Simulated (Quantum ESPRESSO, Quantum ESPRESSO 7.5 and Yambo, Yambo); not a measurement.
**TePb (Fm-3m): G0W0 on several meshes in Yambo**

Wanted: mesh dependence of G0W0 for TePb (Fm-3m).

Method: PBE and many-body steps on it, plane waves, in Quantum ESPRESSO 7.5 and Yambo 5.3.0.

**1. Set-up**

Symmetry: Fm-3m, No. 225, cubic system. The conventional cell has a = 6.462 Å, b = 6.462 Å, c = 6.462 Å, α = 90.00°, β = 90.00°, γ = 90.00°. Te has 6 Pb at 3.23 Å nearest. Nearest to Pb lie 6 Te at 3.23 Å. Farther neighbours and most contacts between anions are not listed.

Structure file:

```cif
data_structure
_symmetry_space_group_name_H-M 'Fm-3m'
_symmetry_Int_Tables_number 225
_cell_length_a 6.4620
_cell_length_b 6.4620
_cell_length_c 6.4620
_cell_angle_alpha 90.000
_cell_angle_beta 90.000
_cell_angle_gamma 90.000
_cell_volume 269.84
loop_
_atom_site_label
_atom_site_type_symbol
_atom_site_symmetry_multiplicity
_atom_site_Wyckoff_symbol
_atom_site_fract_x
_atom_site_fract_y
_atom_site_fract_z
_atom_site_occupancy
Te1 Te 4 b 0.50000 0.00000 0.00000 1
Pb1 Pb 4 a 0.00000 0.00000 0.00000 1
```

The cell and positions come from the Crystallography Open Database and are kept as given unless a step says otherwise. Spin-orbit coupling is left out unless a step names it.

**2. Empty states on the mesh, 4×4×4 mesh, 448 bands**

This step: Quantum ESPRESSO 7.5; DFT, PBE, plane waves, norm-conserving pseudopotentials.

The sums over transitions need many empty states on a uniform mesh; this step solves for them.

The input, pw.in:

```
&control
  calculation = 'nscf'
  prefix = 'x'
  outdir = 'o'
  pseudo_dir = 'pseudo'
/
&system
  ibrav = 0
  nat = 2
  ntyp = 2
  ecutwfc = 68.0
  nbnd = 448
  force_symmorphic = .true.
/
&electrons
  conv_thr = 1e-9
  electron_maxstep = 80
  diago_full_acc = .true.
  diago_thr_init = 5e-6
/
ATOMIC_SPECIES
  Te 127.6 Te.upf
  Pb 207.2 Pb.upf
CELL_PARAMETERS angstrom
  -0.0000000000 3.2310000000 3.2310000000
  3.2310000000 0.0000000000 3.2310000000
  3.2310000000 3.2310000000 0.0000000000
ATOMIC_POSITIONS crystal
  Te 0.5000000000 0.5000000000 0.5000000000
  Pb 0.0000000000 0.0000000000 0.0000000000
K_POINTS automatic
  4 4 4 0 0 0
```

Command:

```console
OMP_NUM_THREADS=1 mpirun -n 4 pw.x -nk 4 -in pw.in > pw.out
```

What it wrote:

```text
Program PWSCF v.7.5 starts

     This program is part of the open-source Quantum ESPRESSO suite
     for quantum simulation of materials; please cite
         "P. Giannozzi et al., J. Phys.:Condens. Matter 21 395502 (2009);
         "P. Giannozzi et al., J. Phys.:Condens. Matter 29 465901 (2017);
         "P. Giannozzi et al., J. Chem. Phys. 152 154105 (2020);
     in publications or presentations arising from this work. More details at

     Atomic positions and unit cell read from directory:
     o/x.save/

     Message from routine setup:
[...]
k =-0.3536-0.3536 0.3536 (  4338 PWs)   bands (ev):

[...]
[... 44 further rows ...]
   192.5513 193.4195 193.4195 194.0723 194.3945 194.3945 194.8897 194.8897
   196.0249 196.0249 196.9301 197.3995 197.3995 197.6400 198.9307 198.9307

          k = 0.3536 0.0000 0.0000 (  4336 PWs)   bands (ev):

     [... further k-points ...]

     highest occupied, lowest unoccupied level (ev):     9.0348    9.7706

     XML data file, pseudopotentials, collected wavefunctions

=------------------------------------------------------------------------------=
   JOB DONE.
=------------------------------------------------------------------------------=
```

Run time: 66 s. Hardware: 4 MPI ranks of Arm Neoverse V1, shared host; peak memory 0.93 GiB.

This step gave:

```
gap                                                           : 0.7358 eV
k of the valence top                                          : 0, 0, -0.5
k of the conduction bottom                                    : 0, 0, -0.5
least direct gap                                              : 0.7358 eV
k points computed                                             : 8
lowest point of the top converged band, above the valence top : 186.3269 eV
```

On this mesh the gap is 0.736 eV.

The density comes from a self-consistent run that is not shown.

**3. Conversion and set-up**

This step: Yambo 5.3.0; conversion and set-up on PBE, plane waves, norm-conserving pseudopotentials.

The states are converted to the many-body program's format and the q mesh is built.

Command:

```console
(cd o/x.save; p2y > p2y.log; mv SAVE ../..); yambo > setup.log
```

What it wrote:

```text
 Yambo, version 5.3.0

 [02] CORE Variables Setup
 =========================

  [02.01] Unit cells
  ==================

  Cell kind             :  FCC
  Atoms in the cell     :  Te  Pb
  number of Te atoms    :  1
  number of Pb atoms    :  1

  List of atomic masses
  Mass of Te    :  127.6000
  Mass of Pb    :  207.2000

  List of atomic coordinates    : [cc]
  Te1       :  6.105705  6.105705  6.105705  order 1
  Pb1       :  0.000000  0.000000  0.000000  order 2

  Alat factors          :  6.105705  6.105705  6.105705 [a.u.]
  Direct lattice volume :  455.2369 [a.u.]
[...]
==========================================

 IBZ Q-points                                      :   8
 BZ  Q-points                                      :   64

 K/Q-points units:
 rlu = crystal or reduced units; cc = cartesian coordinates; iku = interal k-units

 Q [1]          [rlu]:  0.000000  0.000000  0.000000
 Q [2]          [rlu]:  0.12654E-17  0.12654E-17  0.25000
 Q [3]          [rlu]: -0.25308E-17 -0.25308E-17 -0.50000
[...]
Q [7]          [rlu]: -0.14476E-16 -0.50000     -0.50000
 Q [8]          [rlu]:  0.250000 -0.500000 -0.250000

  [03.01] X indexes
  =================

   [03.01.01] Sigma indexes
   ========================

 [06] Game Over & Game summary
```

**4. 4×4×4**

Now the one-shot GW correction: screening in the RPA, then the self-energy of the levels asked for.

This step: G0W0 on PBE, plane waves, norm-conserving pseudopotentials.

The input, gw2.in:

```
HF_and_locXC
gw0
dyson
ppa
em1d
rim_cut
RandQpts= 1000000
RandGvec= 1 RL
EXXRLvcs= 68 Ry
VXCRLvcs= 272 Ry
Chimod= "HARTREE"
% BndsRnXp
 1 | 191 |
%
NGsBlkXp= 10.5 Ry
% LongDrXp
 1 | 1 | 1 |
%
% GbndRnge
 1 | 191 |
%
DysSolver= "n"
ExtendOut
PPAPntXp= 27.21138 eV
% QPkrange
 3 | 3 | 14 | 17 |
 1 | 1 | 14 | 17 |
%
```

Command:

```console
OMP_NUM_THREADS=1 mpirun -n 4 yambo -F gw2.in -J gw2 -C gw2 > gw2.log
```

What it wrote:

```text
 Yambo, version 5.3.0

 [02] CORE Variables Setup
 =========================

  [... cell, symmetries and grids as in the set-up ...]

  [02.05] Energies & Occupations
  ==============================

  [X] === General ===
  [X] Electronic Temperature                        :  0.000000  0.000000 [eV K]
  [X] Bosonic    Temperature                        :  0.000000  0.000000 [eV K]
  [X] Finite Temperature mode                       : no
  [X] El. density                                   :  0.44471E+24 [cm-3]
  [X] Fermi Level                                   :  9.034842 [eV]

  [X] === Gaps and Widths ===
  [X] Conduction Band Min                           :  0.735770 [eV]
  [X] Valence Band Max                              :  0.000000 [eV]
  [X] Filled Bands                                  :  15
  [X] Empty Bands                                   :    16   448
  [X] Direct Gap                                    :  0.735770 [eV]
  [X] Direct Gap localized at k                     :  3
  [X] Indirect Gap                                  :  0.735770 [eV]
  [X] Indirect Gap between kpts                     :  3  3
  [X] Last valence band width                       :  2.796853 [eV]
  [X] 1st conduction band width                     :  3.364626 [eV]

 [03] Transferred momenta grid and indexing
 ==========================================

 IBZ Q-points                                      :   8
 BZ  Q-points                                      :   64

 K/Q-points units:
 rlu = crystal or reduced units; cc = cartesian coordinates; iku = interal k-units

 Q [1]          [rlu]:  0.000000  0.000000  0.000000
 Q [2]          [rlu]:  0.12654E-17  0.12654E-17  0.25000
 Q [3]          [rlu]: -0.25308E-17 -0.25308E-17 -0.50000
 Q [4]          [rlu]:  0.72382E-17  0.25000      0.25000
 Q [5]          [rlu]:  0.11223E-16  0.25000      0.50000
 Q [6]          [rlu]: -0.25308E-17  0.25000     -0.25000
 Q [7]          [rlu]: -0.14476E-16 -0.50000     -0.50000
 Q [8]          [rlu]:  0.250000 -0.500000 -0.250000

 [04] Coloumb potential Random Integration (RIM)
 ===============================================

  [04.01] RIM initialization
  ==========================

  * Diagonal components only detected *

  8 x (sBL volume)        :  0.068110 [a.u.]
  sBZ random points       :  1000000
  Points outside the sBZ  :   7968281
  RL volume               :  0.544882 [a.u.]
  Integrated volume       :  0.547051 [a.u.]

  [04.02] RIM integrals
  =====================

  Gamma point sphere radius             :  0.074078 [a.u.]
  Points outside the sphere             :   800476
  [Int_sBZ(q=0) 1/q^2]*(Vol_sBZ)^(-1/3) =:  7.776341
                                 should be <:  7.795600

  Summary of Coulomb integrals for non-metallic bands |Q|[au] RIM/Bare

  Q [1] 0.100000E-4 0.997530 * Q [2] 0.222800 1.068455
  Q [4] 0.257267 1.068048 * Q [6] 0.363830 1.030576
  Q [5] 0.426629 1.023062 * Q [3] 0.445599 1.020719
  Q [7] 0.514534 1.016898 * Q [8] 0.575266 1.013869

 [WARNING] [Xp] User bands 1-191 break level degeneracy

 [05] Dipoles
 ============

  [05.01] Setup: observables and procedures
  =========================================

 [06] Dynamic Dielectric Matrix (PPA)
 ====================================

 [WR./gw2//ndb.pp]---------------------------------------------------------------
  Brillouin Zone Q/K grids (IBZ/BZ)                :    8   64    8   64
  RL vectors                                       :   5209 [WF]
  Coulomb cutoff potential                         : none
  Electronic Temperature                           :  0.000000 [K]
  Bosonic    Temperature                           :  0.000000 [K]
  PPA    diel. fun.  energies                      : Perdew, Burke & Ernzerhof(X)+Perdew, Burke & Ernzerhof(C)
  wavefunctions                                    : Perdew, Burke & Ernzerhof(X)+Perdew, Burke & Ernzerhof(C)
  Global Gauge                                     : length
  X matrix size                                    :  283
  X band range                                     :    1  191
  X e/h energy range                               : -1.000000 -1.000000 [eV]
  X Time ordering                                  : R
  X Hxc Kernel                                     : HARTREE
  X Drude frequency                                :  0.000000  0.000000
  X poles                                          :  100.0000 [o/o]
  RL vectors in the sum                            :   5209
  [r,Vnl] included                                 : yes
  Field direction                                  :  0.577350E-5  0.577350E-5  0.577350E-5
  BZ energy Double Grid                            : no
  BZ energy DbGd points                            : 0
  BZ Q point size factor                           : -1.000000
  X Optical Averaged directions                    : none

 [07] Local Exchange-Correlation + Non-Local Fock
 ================================================

 [VXC] Plane waves :   34429
 [EXS] Plane waves :   4381

 QP @ state[ 1 ] K range:  1  1
 QP @ state[ 1 ] b range:  14  17
 QP @ state[ 2 ] K range:  3  3
 QP @ state[ 2 ] b range:  14  17

 [xc] Functional : Perdew, Burke & Ernzerhof(X)+Perdew, Burke & Ernzerhof(C)
 [xc] LIBXC used to calculate xc functional
  PP Number of Atomic Species                      :  2
  NLCC RL compoments                               :   34429
  PP Number of Atomic Species                      :  2
  NLCC RL compoments                               :   34429

 [xc] E_xc :  -17.24098 [Ha]
      E_xc :  -34.48197 [Ry]

  Local XC kind (lXC) : Perdew, Burke & Ernzerhof(X)+Perdew, Burke & Ernzerhof(C)
  Non-Local XC kind (nlXC) : Hartree-Fock

  Corrections @ K [1] :  [eV]
 <14|nlXC|14> = -14.40777 -0.29783E-17 <14|lXC|14> = -11.53817 -0.47204E-16
 <15|nlXC|15> = -14.40768  0.47564E-17 <15|lXC|15> = -11.53817  0.18882E-15
 <16|nlXC|16> = -7.378510 -0.30461E-17 <16|lXC|16> = -10.80289 -0.18882E-15
 <17|nlXC|17> = -7.379393  0.38440E-17 <17|lXC|17> = -10.80289  0.94409E-16

  Corrections @ K [3] :  [eV]
 <14|nlXC|14> = -14.28287  0.11616E-17 <14|lXC|14> = -11.80632  0.49378E-21
 <15|nlXC|15> = -13.67790  0.61162E-18 <15|lXC|15> = -12.16271  0.18882E-15
 <16|nlXC|16> = -7.235314  0.10683E-16 <16|lXC|16> = -9.781283  0.94408E-16
 <17|nlXC|17> = -7.631094  0.27166E-17 <17|lXC|17> = -10.04510  0.23602E-15

 [08] Dyson equation: Newton solver
 ==================================

  [08.01] G0W0 (W PPA)
  ====================

  [  GW  ] Bands range     :    1  191
  [GW/PPA] G damping       :  0.100000 [eV]

  QP @ state[ 1 ] K range:  1  1
  QP @ state[ 1 ] b range:  14  17
  QP @ state[ 2 ] K range:  3  3
  QP @ state[ 2 ] b range:  14  17

   Sc/G bands                                       :    1  191
   Sc/G damping                                     :  0.100000 ev
   Sc bands terminator                              : no
   Sx RL components                                 :   4381

   QP @ state[ 1 ] K range                          :  1  1
   QP @ state[ 1 ] b range                          :  14  17
   QP @ state[ 2 ] K range                          :  3  3
   QP @ state[ 2 ] b range                          :  14  17
   GF energies kind                                 : Perdew, Burke & Ernzerhof(X)+Perdew, Burke & Ernzerhof(C)
   GF WF`s kind                                     : Perdew, Burke & Ernzerhof(X)+Perdew, Burke & Ernzerhof(C)
   Xs energies kind                                 : Perdew, Burke & Ernzerhof(X)+Perdew, Burke & Ernzerhof(C)
   Xs WF`s kind                                     : Perdew, Burke & Ernzerhof(X)+Perdew, Burke & Ernzerhof(C)

 [11] Game Over & Game summary
```

Numbers from this step:

| Item | Value |
| --- | --- |
| G0W0 gap on the points computed | 1.102 eV |
| starting gap on the mesh | 0.7358 eV |
| k of the valence top | 0, 0, -0.5 |
| k of the conduction bottom | 0, 0, -0.5 |
| least direct G0W0 gap on the computed points | 1.102 eV |
| Z at the valence top | 0.7968 |
| Z at the conduction bottom | 0.8056 |

The gap on the mesh goes from 0.74 eV to 1.10 eV, a correction of +0.37 eV.

**5. Empty states on the mesh, 2×2×2 mesh, 191 bands**

This step: Quantum ESPRESSO 7.5; DFT, PBE, plane waves, norm-conserving pseudopotentials.

Changes to pw.in since step 2:

```diff
@@ -11,3 +11,3 @@
   ecutwfc = 68.0
-  nbnd = 448
+  nbnd = 191
   force_symmorphic = .true.
@@ -31,2 +31,2 @@
 K_POINTS automatic
-  4 4 4 0 0 0
+  2 2 2 0 0 0
```

Command:

```console
OMP_NUM_THREADS=1 mpirun -n 4 pw.x -nk 4 -in pw.in > pw.out
```

What it wrote:

```text
[banner, memory and clock lines left out]
Program PWSCF v.7.5 starts

     Atomic positions and unit cell read from directory:
     o/x.save/

     Message from routine setup:
     using ibrav=0 with symmetry is DISCOURAGED, use correct ibrav instead

     Message from routine divide_et_impera:
     suboptimal parallelization: some nodes have no k-points

     G-vector sticks info

     bravais-lattice index     =            0
     lattice parameter (alat)  =       8.6348  a.u.
     unit-cell volume          =     455.2369 (a.u.)^3
     number of atoms/cell      =            2
[...]
k =-0.3536-0.3536 0.3536 (  4338 PWs)   bands (ev):

[...]
[... 12 further rows ...]
[...]
107.6738 107.9318 107.9318 108.6870 111.2070 111.2070 112.0692

          k =-0.7071 0.0000 0.0000 (  4264 PWs)   bands (ev):

[...]
54.1670  54.7134  54.8300  54.8300  55.7330  59.8021  59.9255  59.9255
     [... 12 further rows ...]
   103.6156 103.8798 104.3083 104.7163 104.7592 104.7592 105.2638 105.2638
   105.4444 106.0942 106.0942 106.4365 107.8032 108.7628 109.0682

     highest occupied, lowest unoccupied level (ev):     9.0348    9.7706

     XML data file, pseudopotentials, collected wavefunctions
```

The job ended after 8.8 s (4 MPI ranks; peak memory 0.41 GiB).

This step gave:

- gap: 0.7358 eV
- k of the valence top: 0, 0, -0.5
- k of the conduction bottom: 0, 0, -0.5
- least direct gap: 0.7358 eV
- k points computed: 3
- lowest point of the top converged band, above the valence top: 100.0334 eV

On this mesh the gap is 0.736 eV.

[end of part 1 of 2]

[Paths, hosts, dates, memory and timing lines, banners, echoed tables and standing remarks are left out of the program output.]

[Logs are printed without paths, hosts, clocks, repeated set-up lines and the standing remarks that a program may print on its own settings, such as how far it seeks lower states.]

[Runs of the session that timed out or met a known fault of the program may be left out.]

[Hosts, paths, dates, database ids (printed as entryN), source tags and the programs' standing remarks are cut or masked in the printed files.]
